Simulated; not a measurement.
## GaCuSe2 (I-42d): G0W0 levels on several kinds of atomic data

Wanted: the error that frozen cores and pseudisation leave in GW for GaCuSe2 (I-42d).

Calculated with an electronic-structure code; G0W0 on PBE, plane waves, several kinds of atomic data.

In doubt: one-shot GW on d or f shells is unsure, so the values of those runs are not to be relied on.

## 1. The structure

Symmetry: I-42d, No. 122, tetragonal system. The conventional cell has a = 5.619 Å, b = 5.619 Å, c = 11.026 Å, α = 90.00°, β = 90.00°, γ = 90.00°. Nearest to Ga lie 4 Se at 2.42 Å. Cu has 4 Se at 2.42 Å nearest. Nearest to Se lie 2 Ga at 2.42 Å and 2 Cu at 2.42 Å. Farther neighbours and most contacts between anions are not listed.

The cell and positions come from the Crystallography Open Database and are kept as given unless a step says otherwise.

## 2. PAW set soft_1 data

G0W0 replaces the xc potential by the self-energy, built once from these orbitals. Only a window of levels is corrected, while the sums run over the empty bands that the input names. This step takes PAW set soft_1 files.

This step: G0W0 on PBE, plane waves, PAW; PAW set soft_1.

Input file input.yaml:

```yaml
crystal:
  lattice:
    - [-2.80955, 2.80955, 5.513]
    - [2.80955, -2.80955, 5.513]
    - [2.80955, 2.80955, -5.513]
  atoms:
    - { symbol: Ga, position: [0.5, 0.5, 0.0] }
    - { symbol: Ga, position: [0.25, 0.75, 0.5] }
    - { symbol: Cu, position: [0.0, 0.0, 0.0] }
    - { symbol: Cu, position: [0.75, 0.25, 0.5] }
    - { symbol: Se, position: [0.375, 0.37562, 0.50062] }
    - { symbol: Se, position: [0.62438, 0.125, 0.99938] }
    - { symbol: Se, position: [0.875, 0.87438, 0.49938] }
    - { symbol: Se, position: [0.12562, 0.625, 0.00062] }
kpoints:
  mp_grid: { grid: [4, 4, 4] }
hamiltonian:
  xc: pbe
  pseudopotentials: { kind: paw, paw: { folder: soft_1 } }
scf:
  occupations: { method: fixed }
gw:
  n_empty_bands: 726
  ecut_chi: 150.0
  qp_bands: [v6, c3]
  qp_kpoints: [[0, 0, 0]]
  screening: { model: contour_deformation }
```

The run is started by

```sh
dft run input.yaml --threads 2 --pin off --max-ram 73728MiB --backend cuda --events-out ev --progress --plain --runs-dir out --devices 1 --max-vram 13GiB
```

Numbers of over 12 decimals in the logs are rounded to 6 here.

The log of the run:

```text
GPUs: using 1 of 1 available (devices: 1).
Engine: dft, x86_64-unknown-linux-gnu
Pseudopotentials: kind: paw
Pseudopotential: Ga, paw, valence charge 13, recommended cutoff 420 eV (normal), soft_1/Ga.paw
Pseudopotential: Cu, paw, valence charge 19, recommended cutoff 420 eV (normal), soft_1/Cu.paw
Pseudopotential: Se, paw, valence charge 16, recommended cutoff 420 eV (normal), soft_1/Se.paw
Functional definition: PBE
  parameter kappa = 0.804
  parameter beta = 0.066725
  exchange = pbe_x(kappa = kappa, mu = beta*pi^2/3)
  correlation = pbe_c(beta = beta)
device memory: the entry about to start is reckoned to put 3.1 GiB on a device that reports 45.1 GiB free (of which the cap on the GPU budget leaves the run 13.0 GiB)
GPU FFT provider: cuFFT
GPU libraries: cuBLAS 13.8.2, cuFFT 12.4.0, cuSOLVER 12.3.4
Crystal: 8 atoms, lattice volume = 174.069 Å³
Basis set: ecut = 420 eV, 3451 PW (Γ)
Bands: 77, of which v1, the nominal top of the filled ones, is band 64 counted from 1 (63 counted from 0)
Symmetry: 8 space group operations
Space group: I-42d (ITA 122), of the structure as read, at distance tolerance 5.6e-5 Å
k-points: 13 of 64 (time reversal used)
Non-local potential: Ga, projectors of the file, l = 0: 2, l = 1: 2, l = 2: 3, l = 3: 1
Non-local potential: Cu, projectors of the file, l = 0: 3, l = 1: 2, l = 2: 3, l = 3: 1
Non-local potential: Se, projectors of the file, l = 0: 2, l = 1: 2, l = 2: 3, l = 3: 1
PAW form: soft (Blöchl's): semilocal exchange-correlation on the pseudo side does not see the compensation charge
PAW one-centre angular grid: Ga, 590 points (default); XC on 64 Gauss nodes
PAW one-centre angular grid: Cu, 590 points (default); XC on 64 Gauss nodes
PAW one-centre angular grid: Se, 590 points (default); XC on 64 Gauss nodes
Initial density: superposition of atomic densities (chi_scale 0.1, normalization cell, long waves kept (reshape's long-wave potential 0.00 eV rms))
Initial wavefunctions: pseudopotential atomic-orbital guess
GPU buffer pool allocated for 110592 grid points (all kernels)
GPU transforms: local potential and band sums: pruned to the plane-wave sphere, on 45×45×45
Functional: x = pbe(κ = 0.804, μ = 0.219515), c = pbe(β = 0.066725)
SCF iter   1: F=—  HF=-42697.620019 eV  |F-HF|=—  |Δ(HF+E_count)|=         —  Δρ=5.71e-2  dr2=4.13e0  ethr=3.10e-3  ⟨swp⟩=4.5  Hψ=2816  notcnv=0  defer=131
preconditioner: auto → Resta (q_TF=auto, 2.592 Å⁻¹)  ε∞=4.4  [insulator: Δε(μ)=0.558 eV  Ē_g=12.923 eV  n_scr=60 (ndim 8)  ℏωp=23.9 eV  f_vac=0.054  ε∞_Penn≈4.4]
SCF iter   2: F=—  HF=-42696.890323 eV  |F-HF|=—  |Δ(HF+E_count)|=   7.30e-1  Δρ=4.55e-2  dr2=1.93e0  ethr=3.10e-3  ⟨swp⟩=2.5  Hψ=1710  notcnv=0  defer=102
SCF iter   3: F=—  HF=-42696.702987 eV  |F-HF|=—  |Δ(HF+E_count)|=   1.87e-1  Δρ=2.54e-2  dr2=8.62e-1  ethr=1.51e-3  ⟨swp⟩=2.0  Hψ=2022  notcnv=0  defer=136
SCF iter   4: F=—  HF=-42696.493215 eV  |F-HF|=—  |Δ(HF+E_count)|=   2.10e-1  Δρ=7.20e-3  dr2=6.46e-2  ethr=6.73e-4  ⟨swp⟩=2.0  Hψ=1325  notcnv=0  defer=136
SCF iter   5: F=—  HF=-42696.497611 eV  |F-HF|=—  |Δ(HF+E_count)|=   4.40e-3  Δρ=3.60e-3  dr2=1.53e-2  ethr=5.04e-5  ⟨swp⟩=2.1  Hψ=1406  notcnv=0  defer=141
SCF iter   6: F=—  HF=-42696.495415 eV  |F-HF|=—  |Δ(HF+E_count)|=   2.20e-3  Δρ=9.61e-4  dr2=1.97e-3  ethr=1.19e-5  ⟨swp⟩=2.0  Hψ=1403  notcnv=0  defer=143
SCF iter   7: F=—  HF=-42696.496710 eV  |F-HF|=—  |Δ(HF+E_count)|=   1.30e-3  Δρ=5.72e-4  dr2=5.96e-4  ethr=1.54e-6  ⟨swp⟩=2.0  Hψ=1661  notcnv=0  defer=143
SCF iter   8: F=—  HF=-42696.496999 eV  |F-HF|=—  |Δ(HF+E_count)|=   2.89e-4  Δρ=2.53e-4  dr2=6.03e-5  ethr=4.66e-7  ⟨swp⟩=2.0  Hψ=1663  notcnv=0  defer=143
SCF iter   9: F=—  HF=-42696.497036 eV  |F-HF|=—  |Δ(HF+E_count)|=   3.71e-5  Δρ=4.81e-5  dr2=2.97e-6  ethr=4.71e-8  ⟨swp⟩=2.0  Hψ=1244  notcnv=0  defer=92
SCF iter  10: F=—  HF=-42696.497043 eV  |F-HF|=—  |Δ(HF+E_count)|=   6.63e-6  Δρ=1.16e-5  dr2=1.63e-7  ethr=2.32e-9  ⟨swp⟩=2.0  Hψ=1294  notcnv=0  defer=92
SCF iter  11: F=-42696.497043 eV  HF=-42696.497043 eV  |F-HF|=3.20e-9  |Δ(HF+E_count)|=   2.46e-7  Δρ=2.39e-6  dr2=7.70e-9  ethr=7.81e-11  ⟨swp⟩=9.2  Hψ=4028  notcnv=0
SCF 1 converged in 11 iterations: F = -42696.497043 eV  dr2 = 7.70e-9
[...]
device memory: the entry about to start is reckoned to put 3.8 GiB (of the 3.9 GiB reckoned in all, the device holds 0.1 GiB already) on a device that reports 44.9 GiB free (of which the cap on the GPU budget leaves the run 12.9 GiB)
NSCF: frozen V_eff on 13 k-points
[...]
device memory: the entry about to start is reckoned to put 7.5 GiB on a device that reports 44.9 GiB free (of which the cap on the GPU budget leaves the run 13.0 GiB)
NSCF: frozen V_eff on 13 k-points
G₀W₀ screening: q 1/13
[... further progress lines ...]
device memory: the entry about to start is reckoned to put 1.3 GiB on a device that reports 39.1 GiB free (of which the cap on the GPU budget leaves the run 13.0 GiB)
NSCF: frozen V_eff on 1 k-points
device memory: the entry about to start is reckoned to put 1.3 GiB on a device that reports 39.1 GiB free (of which the cap on the GPU budget leaves the run 13.0 GiB)
NSCF: frozen V_eff on 1 k-points
SCF converged after 11 iterations
Free energy (F): -42696.497043 eV
Harris-Foulkes:  -42696.497043 eV  (|F-HF|=3.20e-9)
Internal energy: -42696.497043 eV  (E = F + TS)
E sigma→0 (E₀):  -42696.497043 eV
Fermi energy:    8.540614 eV
--- Per-component energies (eV) ---
  E_band       = -2654.378959
  E_kinetic    = 1189.824999
  E_local      = -25672.452363  (includes V_loc(G=0)·N_el)
  E_nonlocal   = 193.925532
  E_hartree    = 12677.156340
  E_xc         = -603.508695
  E_vxc        = -649.684831  (∫ρ·V_xc dr)
  E_paw        = -16145.337737  (= ΣΔE_a)
  E_vpaw       = -3070.296283  (= ΣTr[D̂ρ^β])
  E_aug_tail   = 0.000064  (compensation charges beyond the density's cutoff)
  E_ewald      = -14336.105182
  E_smearing   = -0.000000  (= −TS)
  E_closure    = -0.000000  (closes the sum)
  Σ components = -42696.497043   (vs F -42696.497043, Δ=0.00e0)
--- Band table (eV; the first three rows and the last of 13) ---
  k-point 0: bands = [... 60 lower, 7.0124, 8.4122, 8.4122, 8.5406, 8.7722, 10.4455, 10.8138, 12.5284, ... 9 higher]
  k-point 1: bands = [... 60 lower, 7.2481, 7.3059, 7.9141, 8.2571, 10.2364, 10.7663, 11.7446, 12.1273, ... 9 higher]
  k-point 2: bands = [... 60 lower, 7.7229, 7.7229, 8.0399, 8.0399, 9.7272, 9.7272, 11.8613, 11.8613, ... 9 higher]
  k-point 12: bands = [... 60 lower, 7.3137, 7.3137, 7.6311, 7.6311, 10.4165, 10.4165, 10.5009, 10.5009, ... 9 higher]
--- G₀W₀: contour deformation, 9 samples at zero and on the imaginary axis and 2 off it, 64 q-points, 726 empty bands' worth ---
  eigenvalues of the whole cell's RPA ε∞ on this k-mesh (on a slab, of 1 + 4πα/V) = 45.6938, 45.6938, 136.0872; static W/v taken at q = 0 is 0.015305
  `?` marks the rows in doubt; gw_qp.tsv's column doubts and the gw_qp event give each row's grounds
    ik  band        ε_KS         Σx   Σc(E_QP)       V_xc       Z   E_QP_lin       E_QP  E_QP is
     0    59      6.9040   -40.2772     8.0302   -31.9974  0.5924     6.6443     6.6543  root ?
     0    60      6.9040   -40.2772     8.0302   -31.9974  0.5924     6.6443     6.6543  root ?
     0    61      7.0124   -41.8713     8.1698   -33.4671  0.5971     6.7690     6.7780  root ?
     0    62      8.4122   -31.2546     4.5013   -26.4129  0.6665     8.0515     8.0718  root
     0    63      8.4122   -31.2546     4.5013   -26.4129  0.6665     8.0515     8.0718  root
     0    64      8.5406   -31.6903     4.6023   -26.7508  0.6656     8.1836     8.2034  root
     0    65      8.7722   -11.1930    -3.5738   -14.8921  0.7270     8.8993     8.8975  root
     0    66     10.4455    -9.6136    -3.3565   -12.9033  0.7258    10.3792    10.3787  root
     0    67     10.8138   -12.6973    -3.4449   -16.2614  0.7095    10.9350    10.9330  root
```

Elapsed: 74 s, on 1 × NVIDIA H100 80GB HBM3 (shared by 6 runs) with 2 threads of AMD EPYC 7R13 (Zen 3), shared host; peak memory 2.3 GiB.

This step gave:

| Item | Value |
| --- | --- |
| bands summed | 790 |
| RPA ε∞ on this mesh (eigenvalues) | 45.69, 45.69, 136.1 |
| plane waves in the screening matrix | 727 |
| q-points in the mesh | 64 |
| least direct G0W0 gap on the computed points | 0.6940 eV |

## 3. Hard PAW data

This step: G0W0 on PBE, plane waves, PAW.

Changes to input.yaml since step 2:

```diff
@@ -18,3 +18,3 @@
   xc: pbe
-  pseudopotentials: { kind: paw, paw: { folder: soft_1 } }
+  pseudopotentials: { kind: paw, source: dft }
 scf:
```

The log of the run:

```text
GPUs: using 1 of 1 available (devices: 1).
[...]
GPU FFT provider: cuFFT
GPU libraries: cuBLAS 13.8.2, cuFFT 12.4.0, cuSOLVER 12.3.4
Crystal: 8 atoms, lattice volume = 174.069 Å³
Basis set: ecut = 1020 eV, 12873 PW (Γ)
Bands: 87, of which v1, the nominal top of the filled ones, is band 72 counted from 1 (71 counted from 0)
[... 1 set-up line left out ...]
[...]
k-points: 13 of 64 (time reversal used)
[...]
GPU buffer pool allocated for 512000 grid points (all kernels)
[...]
SCF iter   1: F=—  HF=-51960.907301 eV  |F-HF|=—  |Δ(HF+E_count)|=         —  Δρ=8.20e-2  dr2=7.45e0  ethr=3.10e-3  ⟨swp⟩=5.0  Hψ=3435  notcnv=0  defer=164
[...]
SCF iter  10: F=-51958.511862 eV  HF=-51958.511862 eV  |F-HF|=7.02e-8  |Δ(HF+E_count)|=   9.69e-7  Δρ=4.19e-6  dr2=2.20e-8  ethr=6.94e-11  ⟨swp⟩=10.8  Hψ=5942  notcnv=0
SCF 1 converged in 10 iterations: F = -51958.511862 eV  dr2 = 2.20e-8
[...]
NSCF: frozen V_eff on 13 k-points
[...]
G₀W₀ screening: q 1/13
[... further progress lines ...]
[...]
SCF converged after 10 iterations
Free energy (F): -51958.511862 eV
[...]
Internal energy: -51958.511862 eV  (E = F + TS)
E sigma→0 (E₀):  -51958.511862 eV
Fermi energy:    9.691886 eV
[...]
--- Band table (eV; the first three rows and the last of 13) ---
  k-point 0: bands = [... 68 lower, 8.1633, 9.5634, 9.5634, 9.6919, 9.9265, 11.5970, 11.9655, 13.6801, ... 11 higher]
  k-point 1: bands = [... 68 lower, 8.3991, 8.4570, 9.0654, 9.4084, 11.3903, 11.9183, 12.8973, 13.2790, ... 11 higher]
  k-point 2: bands = [... 68 lower, 8.8741, 8.8741, 9.1914, 9.1914, 10.8799, 10.8799, 13.0141, 13.0141, ... 11 higher]
  k-point 12: bands = [... 68 lower, 8.4650, 8.4650, 8.7827, 8.7827, 11.5682, 11.5682, 11.6523, 11.6523, ... 11 higher]
[...]
bands read: the sum over 798 bands ends inside a degenerate multiplet in 1 slot, whose members it reads at an even weight; the widest, k=0: bands 798 to 799 (counted from 1) at 1/2 each
[...]
0    67      8.0554   -40.2681     8.0136   -31.9866  0.5931     7.7754     7.7875  root ?
     0    68      8.0554   -40.2681     8.0136   -31.9866  0.5931     7.7754     7.7875  root ?
     0    69      8.1633   -41.8668     8.1530   -33.4596  0.5974     7.8989     7.9091  root ?
     0    70      9.5634   -31.2512     4.4900   -26.4058  0.6668     9.1850     9.2080  root
     0    71      9.5634   -31.2512     4.4900   -26.4058  0.6668     9.1850     9.2080  root
     0    72      9.6919   -31.6840     4.5898   -26.7410  0.6658     9.3162     9.3387  root
     0    73      9.9265   -11.1801    -3.5832   -14.8794  0.7273    10.0441    10.0426  root
     0    74     11.5970    -9.6097    -3.3596   -12.8997  0.7261    11.5280    11.5274  root
     0    75     11.9655   -12.6956    -3.4554   -16.2615  0.7100    12.0777    12.0760  root
```

Run time: 1.8 min. Hardware: 1 × NVIDIA H100 80GB HBM3 (shared by 6 runs) with 2 threads; peak memory 4.3 GiB; 2.6 min of CPU time.

This step gave:

| Quantity | Value |
| --- | --- |
| bands summed | 798 |
| RPA ε∞ on this mesh (eigenvalues) | 44.80, 44.80, 131.4 |
| plane waves in the screening matrix | 727 |
| q-points in the mesh | 64 |
| least direct G0W0 gap on the computed points | 0.7039 eV |

## 4. Norm-conserving data

This step: G0W0 on PBE, plane waves, norm-conserving pseudopotentials.

Changes to input.yaml since step 3:

```diff
@@ -18,3 +18,3 @@
   xc: pbe
-  pseudopotentials: { kind: paw, source: dft }
+  pseudopotentials: { kind: nc }
 scf:
```

The log of the run:

```text
GPUs: using 1 of 1 available (devices: 1).
[...]
GPU FFT provider: cuFFT
GPU libraries: cuBLAS 13.8.2, cuFFT 12.4.0, cuSOLVER 12.3.4
Crystal: 8 atoms, lattice volume = 174.069 Å³
Basis set: ecut = 1251.723767 eV, 17507 PW (Γ)
Bands: 77, of which v1, the nominal top of the filled ones, is band 64 counted from 1 (63 counted from 0)
[... 1 set-up line left out ...]
[...]
k-points: 13 of 64 (time reversal used)
[...]
0    62      9.3394   -31.2140     4.4868   -26.3782  0.6664     8.9687     8.9905  root
     0    63      9.3394   -31.2140     4.4868   -26.3782  0.6664     8.9687     8.9905  root
     0    64      9.4656   -31.6352     4.5859   -26.7027  0.6656     9.0978     9.1191  root
     0    65      9.6979   -11.2025    -3.5783   -14.9107  0.7273     9.8298     9.8278  root
     0    66     11.3751    -9.5780    -3.3714   -12.8779  0.7260    11.3041    11.3035  root
     0    67     11.7408   -12.6890    -3.4619   -16.2723  0.7097    11.8642    11.8622  root
[key lines of the parts left out:]
SCF converged after 8 iterations
Free energy (F): -27688.893404 eV
Fermi energy:    9.465600 eV
```

Wall time 1.8 min (1 × NVIDIA H100 80GB HBM3 (shared by 6 runs) with 2 threads); peak memory 4.8 GiB; 2.8 min of CPU time.

This step gave:

| Item | Value |
| --- | --- |
| bands summed | 790 |
| RPA ε∞ on this mesh (eigenvalues) | 46.17, 46.17, 135.0 |
| plane waves in the screening matrix | 727 |
| least direct G0W0 gap on the computed points | 0.7087 eV |

## 5. The levels at Γ

PBE levels at Γ, in eV from the top filled level at Γ, which need not be the valence top:

```
band  PAW set soft_1  hard PAW  norm-conserving
  v6          -1.637    -1.636           -1.634
  v5          -1.637    -1.636           -1.634
  v4          -1.528    -1.529           -1.532
  v3          -0.128    -0.129           -0.126
  v2          -0.128    -0.129           -0.126
  v1           0.000     0.000            0.000
  c1           0.232     0.235            0.232
  c2           1.905     1.905            1.909
  c3           2.273     2.274            2.275
```

G0W0 levels at Γ, in eV from the top filled level at Γ, which need not be the valence top:

```
band  PAW set soft_1  hard PAW  norm-conserving
  v6          -1.549    -1.551           -1.563
  v5          -1.549    -1.551           -1.563
  v4          -1.425    -1.430           -1.449
  v3          -0.132    -0.131           -0.129
  v2          -0.132    -0.131           -0.129
  v1           0.000     0.000            0.000
  c1           0.694     0.704            0.709
  c2           2.175     2.189            2.184
  c3           2.730     2.737            2.743
```

Times are wall times on 1 × NVIDIA H100 80GB HBM3 (shared by 6 runs) with 2 threads of AMD EPYC 7R13 (Zen 3), shared host, good to a factor of about two.

```
           data  cutoff (eV)  plane waves  electrons     time  host memory (GiB)
 PAW set soft_1          420         3451      128.0     74 s                2.3
       hard PAW         1020        12873      144.0  1.8 min                4.3
norm-conserving         1252        17507      128.0  1.8 min                4.8
```

## 6. Summary of results

| Item | Value |
| --- | --- |
| PAW set soft_1 | direct gap at Γ 0.69 eV (start 0.23 eV) |
| hard PAW | direct gap at Γ 0.70 eV (start 0.23 eV) |
| norm-conserving | direct gap at Γ 0.71 eV (start 0.23 eV) |
| settings | 4×4×4 mesh, 726 empty bands, screening to 150 eV |

**Reading.** Against the hard PAW run, the direct G0W0 gap at Γ differs by −0.01 eV (PAW set soft_1) and +0.005 eV (norm-conserving), and the starting gap by −0.003 and −0.002 eV. The largest difference in any level is −0.02 eV, for v4 on norm-conserving data. All runs share mesh, empty bands and screening cutoff, which are modest; harder data converge more slowly in bands, so part of the differences is basis error. The RPA ε∞ on this mesh reaches over 25; with a narrow direct gap a coarse mesh can overstate it, and the correction is then too small. A d shell, filled or nearly so, lies near the gap. One-shot GW converges very slowly in bands there, not always from below, and on a semilocal start the gap tends to come out low; starts rich in exact exchange can overshoot instead. The many-body steps are scalar-relativistic: spin-orbit coupling is not in them.

[Paths, hosts, dates, memory and timing lines, banners, echoed tables and standing remarks are left out of the program output.]

[Logs are printed without paths, hosts, clocks, repeated set-up lines and the standing remarks that a program may print on its own settings, such as how far it seeks lower states.]

[Runs of the session that timed out or met a known fault of the program may be left out.]

[Cells called generated may have been cut or substituted from an entry of the Crystallography Open Database or the Materials Project.]

[Hosts, paths, dates, database ids (printed as entryN), source tags and the programs' standing remarks are cut or masked in the printed files.]
